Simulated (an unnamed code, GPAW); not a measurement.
# TiS2: what the settings do to the optical spectrum, part 2 of 2

Settings are changed, step by step, from a base run on TiS2. The cell is first relaxed with the unnamed code.

GPAW 26.7.0; DFT, revPBE, plane-wave PAW (GPAW data sets), scalar-relativistic, RPA, optical limit.

So far. Step 3 (Ground state): There is a gap, 0.17 eV on this mesh (points off the mesh can give less), so no carriers' term is needed. Step 7 (Broadening, 0.02 eV): The static polarisability goes from 10.6 to 10.7 Å.

## Step 8: One more variant

In this try the input is made faulty on purpose, to show what that does.

File df.py:

```python
from gpaw.response.df import DielectricFunction

df = DielectricFunction('full.gpw', frequencies={'type': 'nonlinear', 'domega0': 0.03, 'omega2': 8},
                        ecut=1,
                        eta=0.1,
                        nbands=47,
                        truncation='2D',
                        txt='df.txt')
for direction in ['x']:
    df.get_polarizability(xc='RPA', direction=direction, filename=f'df_{direction}.csv')
```

Started as:

```
$ OMP_NUM_THREADS=1 python df.py
```

Numbers of over 12 decimals in the logs are rounded to 6 here.

What it wrote:

```text
Using integrator: PointIntegrator
NonLinearFrequencyDescriptor(from 0.000 to 80.325 eV, 520 points)
Nonperiodic BCs:  [False False  True]
Using integrator: PointIntegrator
NonLinearFrequencyDescriptor(from 0.000 to 80.325 eV, 520 points)
Nonperiodic BCs:  [False False  True]

Calculating chi0 body with:
    Ground state adapter containing:
    Number of spins: 1
    Number of kpoints: 324
    Number of irreducible kpoints: 91
    Number of completely occupied states: 12
    Number of partially occupied states: 12

    Linear response parametrization:
    q_c: [0.0, 0.0, 0.0]
    Number of frequency points: 520
    Planewave cutoff: 1.0
    Number of bands: 47
    Number of planewaves: 3
    Broadening (eta): 0.1

Integrating chi0 body.

Symmetries of q_c:
    Direct symmetries (Uq -> q): 4
    Indirect symmetries (TUq -> q): 0
In total 4 allowed symmetries.

91 groups of equivalent kpoints. 71.913580% reduction.

Integral kind: spectral function

Calculating chi0 optical extensions with:
    Ground state adapter containing:
    Number of spins: 1
    Number of kpoints: 324
    Number of irreducible kpoints: 91
    Number of completely occupied states: 12
    Number of partially occupied states: 12

    Linear response parametrization:
    Number of frequency points: 520
    Planewave cutoff: 1.0
    Number of bands: 47
    Number of planewaves: 3
    Broadening (eta): 0.1
Integrating chi0 head and wings.

Symmetries of q_c:
    Direct symmetries (Uq -> q): 4
    Indirect symmetries (TUq -> q): 0
In total 4 allowed symmetries.

91 groups of equivalent kpoints. 71.913580% reduction.

Integral kind: spectral function wings
```

The run finished. A setting was moved off its sound value on purpose, so it serves as a test and not as the result.

The fault put into the input: a local-field cutoff so low that hardly any G vector is left.

The cure is to go back to the base run's input.

The static polarisability goes from 10.6 to 11.2 Å.

The absorbance of the free sheet has structure finer than the step of the table below, so its rows give means over 0.5 eV, whole bins alone (the curve runs from 0 to 17.5 eV). Peaks (eV: height): sound run 1.63: 11.1, 1.91: 10.7, 4.29: 12.2, 7.67: 5.75, 10.52: 9.92, 12.92: 7.38; this run 1.63: 11.8, 3.94: 13.1, 7.67: 5.72, 10.52: 13.7.

The runs together. Absorbance of the free sheet against photon energy; means over each step:

```csv
photon energy (eV),sound run (%),this run (%)
0.5,1.32,1.38
1.0,3.38,3.58
1.5,7.65,8.25
2.0,7.31,7.23
2.5,3.86,3.88
3.0,5.35,5.54
3.5,8.46,8.91
4.0,11.3,12.6
4.5,10.9,11.5
5.0,10.1,10.2
5.5,8.54,8.23
6.0,5.34,5.36
6.5,4.49,4.56
7.0,2.95,2.93
7.5,4.24,4.25
8.0,4.32,4.52
8.5,4.76,5.33
9.0,7.01,8.18
9.5,8.05,9.98
10.0,9.32,12.5
10.5,9.57,13.5
11.0,8.27,12.0
11.5,6.38,10.6
12.0,6.27,11.1
12.5,6.45,10.1
13.0,6.95,8.80
13.5,6.58,8.55
14.0,6.63,6.77
14.5,6.01,5.08
15.0,5.21,4.62
15.5,4.11,4.03
16.0,4.02,3.47
16.5,4.64,2.84
17.0,4.25,2.56
```

## Step 9: Fewer bands

Against step 5, at the same geometry, the band count changes.

How many empty bands does the window need?

Edit df.py of step 8 so:

```diff
@@ -3,5 +3,5 @@
 df = DielectricFunction('full.gpw', frequencies={'type': 'nonlinear', 'domega0': 0.03, 'omega2': 8},
-                        ecut=1,
+                        ecut=50,
                         eta=0.1,
-                        nbands=47,
+                        nbands=23,
                         truncation='2D',
```

Started as:

```
$ OMP_NUM_THREADS=1 python df.py
```

What it wrote:

```text
Using integrator: PointIntegrator
NonLinearFrequencyDescriptor(from 0.000 to 68.379 eV, 503 points)
Nonperiodic BCs:  [False False  True]
Using integrator: PointIntegrator
NonLinearFrequencyDescriptor(from 0.000 to 68.379 eV, 503 points)
Nonperiodic BCs:  [False False  True]

Calculating chi0 body with:
    Ground state adapter containing:
    Number of spins: 1
    Number of kpoints: 324
    Number of irreducible kpoints: 91
    Number of completely occupied states: 12
    Number of partially occupied states: 12

    Linear response parametrization:
    q_c: [0.0, 0.0, 0.0]
[...]
Calculating chi0 optical extensions with:
    Ground state adapter containing:
    Number of spins: 1
    Number of kpoints: 324
    Number of irreducible kpoints: 91
    Number of completely occupied states: 12
    Number of partially occupied states: 12

    Linear response parametrization:
    Number of frequency points: 503
    Planewave cutoff: 50.0
    Number of bands: 23
    Number of planewaves: 123
    Broadening (eta): 0.1
Integrating chi0 head and wings.

Symmetries of q_c:
    Direct symmetries (Uq -> q): 4
    Indirect symmetries (TUq -> q): 0
In total 4 allowed symmetries.

91 groups of equivalent kpoints. 71.913580% reduction.

Integral kind: spectral function wings
```

Numbers from this step:

* static polarisability along x: 10.52 Å

The runs together. Absorbance of the free sheet against photon energy; read off at these points:

```csv
photon energy (eV),base run (%),fewer bands (%)
0.00,0,0
0.50,2.00,2.00
1.00,2.63,2.62
1.50,7.96,7.91
1.63,11.1,11.1
1.91,10.7,10.9
2.00,7.89,8.14
2.50,4.32,4.45
3.00,5.85,5.92
3.50,7.92,8.00
4.00,11.5,11.6
4.29,12.2,12.3
4.50,10.4,10.6
5.00,10.2,10.4
5.50,8.41,8.42
6.00,5.13,-
6.50,4.92,-
7.00,2.87,-
7.50,4.09,-
8.00,4.26,-
8.50,4.76,-
9.00,7.38,-
9.50,8.41,-
10.00,9.46,-
10.50,9.85,-
11.00,8.39,-
11.50,6.42,-
12.00,6.32,-
12.50,6.50,-
13.00,7.35,-
13.50,6.51,-
14.00,6.50,-
14.50,6.01,-
15.00,5.41,-
15.50,4.14,-
16.00,3.86,-
16.50,4.71,-
17.00,4.17,-
```

The static polarisability goes from 10.6 to 10.5 Å.

## Step 10: Coarser mesh, 12×12×1

The spectrum is a sum over the zone, so the mesh is the first thing to converge.

This step: DFT, revPBE, plane-wave PAW (GPAW data sets), scalar-relativistic, bands at fixed density (GPAW 26.7.0).

File nscf.py:

```python
from ase.dft.bandgap import bandgap
from gpaw import GPAW, FermiDirac

calc = GPAW('gs.gpw').fixed_density(kpts={'size': (12, 12, 1), 'gamma': True}, nbands=53, convergence={'bands': 47},
                                    occupations=FermiDirac(0.001), txt='nscf.txt')
print('gap (eV)', bandgap(calc, output=None)[0])
print('direct gap (eV)', bandgap(calc, direct=True, output=None)[0])
print('top band over the Fermi level (eV)', min(calc.get_eigenvalues(kpt=k)[46] for k in range(len(calc.get_ibz_k_points()))) - calc.get_fermi_level())
calc.write('full.gpw', mode='all')
```

Started as:

```
$ OMP_NUM_THREADS=1 python nscf.py
```

What it wrote:

```text
Diagonalizing LCAO Hamiltonian
Converting LCAO to pw mode
convergence criteria:
- Maximum integral of absolute [eigenst]ate change: 4e-08 eV^2 / valence electron
maximum number of iterations: 150

SCF iterations
|iter     |      energy | eigst |  dens |
|iter:   1||             | +3.43 |       |
|iter:   2||             | +2.05 |       |
|iter:   3||             | +1.15 |       |
[...]
|iter:  17||             | -6.77 |       |
|iter:  18||             | -7.29 |       |
|iter:  19||             | -7.76c|       |
SCF steps: 19
  __  _  _
 | _ |_)|_||  |
 |__||  | ||/\| - 26.7.0

Versions:
  Python: 3.12.14
  ASE:    3.29.0
  Numpy:  2.5.5
  Scipy:  1.18.1
  Libxc:  7.0.0

Input parameters:
  mode=PW(ecut=450.000000),
  convergence={'bands': 47},
  gpts=array([18, 18, 96]),
  kpts=MonkhorstPack(size=(12, 12, 1), gamma=True),
  maxiter=150,
  nbands=53,
  occupations=Occupations(name='fermi-dirac', width=0.001, fixmagmom=False),
  parallel={},
  xc=XC(name='revPBE')

--- standard output ---
gap (eV) 0.173497
direct gap (eV) 0.486611
top band over the Fermi level (eV) 17.553527
```

## Step 11: Dielectric function on the coarser mesh, 12×12×1

This step: DFT, revPBE, plane-wave PAW (GPAW data sets), scalar-relativistic, RPA, optical limit (GPAW 26.7.0).

Edit df.py of step 9 so:

```diff
@@ -5,3 +5,3 @@
                         eta=0.1,
-                        nbands=23,
+                        nbands=47,
                         truncation='2D',
```

Started as:

```
$ OMP_NUM_THREADS=1 python df.py
```

What it wrote:

```text
Using integrator: PointIntegrator
NonLinearFrequencyDescriptor(from 0.000 to 80.325 eV, 520 points)
Nonperiodic BCs:  [False False  True]
Using integrator: PointIntegrator
NonLinearFrequencyDescriptor(from 0.000 to 80.325 eV, 520 points)
Nonperiodic BCs:  [False False  True]

Calculating chi0 body with:
    Ground state adapter containing:
    Number of spins: 1
    Number of kpoints: 144
    Number of irreducible kpoints: 43
    Number of completely occupied states: 12
    Number of partially occupied states: 12

    Linear response parametrization:
    q_c: [0.0, 0.0, 0.0]
[...]
Calculating chi0 optical extensions with:
    Ground state adapter containing:
    Number of spins: 1
    Number of kpoints: 144
    Number of irreducible kpoints: 43
    Number of completely occupied states: 12
    Number of partially occupied states: 12

    Linear response parametrization:
    Number of frequency points: 520
    Planewave cutoff: 50.0
    Number of bands: 47
    Number of planewaves: 123
    Broadening (eta): 0.1
Integrating chi0 head and wings.

Symmetries of q_c:
    Direct symmetries (Uq -> q): 4
    Indirect symmetries (TUq -> q): 0
In total 4 allowed symmetries.

43 groups of equivalent kpoints. 70.138889% reduction.

Integral kind: spectral function wings
```

This step gave:

```
static polarisability along x : 13.21 Å
```

The sum runs over mesh points 0.18 Å⁻¹ apart with no interpolation, so peaks are partly noise of the mesh; over so small a direct gap single mesh points weigh heavily, so ε∞, n and their changes from run to run can be far off.

The absorbance of the free sheet has structure finer than the step of the table below, so its rows give means over 0.5 eV, whole bins alone (the curve runs from 0 to 17.5 eV). Peaks (eV: height): base run 1.63: 11.1, 1.91: 10.7, 4.29: 12.2, 7.67: 5.75, 10.52: 9.92, 12.92: 7.38; dielectric function on the coarser mesh, 12×12×1 1.63: 13.6, 2.21: 8.46, 4.20: 12.2, 4.98: 11.1, 7.67: 5.91, 9.28: 9.14, 10.24: 11.6.

The runs together. Table of absorbance of the free sheet by photon energy; means over each step:

```csv
photon energy (eV),base run (%),"dielectric function on the coarser mesh, 12×12×1 (%)"
0.5,1.32,2.12
1.0,3.38,3.61
1.5,7.65,8.66
2.0,7.31,6.40
2.5,3.86,3.78
3.0,5.35,5.53
3.5,8.46,8.39
4.0,11.3,11.4
4.5,10.9,10.9
5.0,10.1,10.1
5.5,8.54,8.51
6.0,5.34,5.33
6.5,4.49,4.48
7.0,2.95,2.97
7.5,4.24,4.36
8.0,4.32,3.93
8.5,4.76,5.10
9.0,7.01,6.87
9.5,8.05,8.09
10.0,9.32,9.51
10.5,9.57,9.29
11.0,8.27,8.34
11.5,6.38,6.39
12.0,6.27,6.43
12.5,6.45,6.42
13.0,6.95,6.64
13.5,6.58,6.92
14.0,6.63,6.40
14.5,6.01,6.20
15.0,5.21,5.11
15.5,4.11,4.12
16.0,4.02,4.13
16.5,4.64,4.57
17.0,4.25,4.24
```

The static polarisability goes from 10.6 to 13.2 Å.

## Step 12: Runs side by side

Missteps, static runs and runs along another axis are left out of this table.

The runs compared:

```csv
no.,run,static polarisability along x (Å)
1,"dielectric function, RPA",10.61
2,"broadening, 0.02 eV",10.75
3,fewer bands,10.52
4,"dielectric function on the coarser mesh, 12×12×1",13.21
```

## Step 13: Results

| Quantity | Value |
| --- | --- |
| static polarisability along x | 10.6 Å |

**Reading.** The static polarisability, missteps apart, moves most in “dielectric function on the coarser mesh, 12×12×1” (+24 %) and “broadening, 0.02 eV” (+1 %). It changes by under 1 % in “fewer bands”. On the mesh the gap is 0.17 eV and the least direct gap 0.49 eV, so on this mesh the band edges lie at different points. Across the runs of step 12 the static polarisability along x runs from 10.5 Å (fewer bands) to 13.2 Å (dielectric function on the coarser mesh, 12×12×1). Excitons and phonon-assisted transitions are missing; revPBE gaps are as a rule too small, which pulls the onset down and the polarisability up. The curves end at 17 eV, about where the summed bands run out. GPAW gives the polarisability directly, with the Coulomb interaction cut off across the sheet. The gap is small and seen on the mesh alone; bands may touch between the points, and no carriers' term was added. In this version of GPAW the matrix elements of the optical limit are incomplete, which can lower ε − 1 by up to a tenth where first-row anions or d states rule, and shift it by more in d metals. In the base run the sum runs over mesh points 0.12 Å⁻¹ apart with no interpolation, so peaks are partly noise of the mesh; over so small a direct gap single mesh points weigh heavily, so ε∞, n and their changes from run to run can be far off.

[Machine, clock and banner lines and Python warnings are left out of the logs.]

[Logs are printed without paths, hosts, clocks, repeated set-up lines and the standing remarks that a program may print on its own settings, such as how far it seeks lower states.]

[Hosts, paths, dates, database ids (printed as entryN), source tags and the programs' standing remarks are cut or masked in the printed files.]
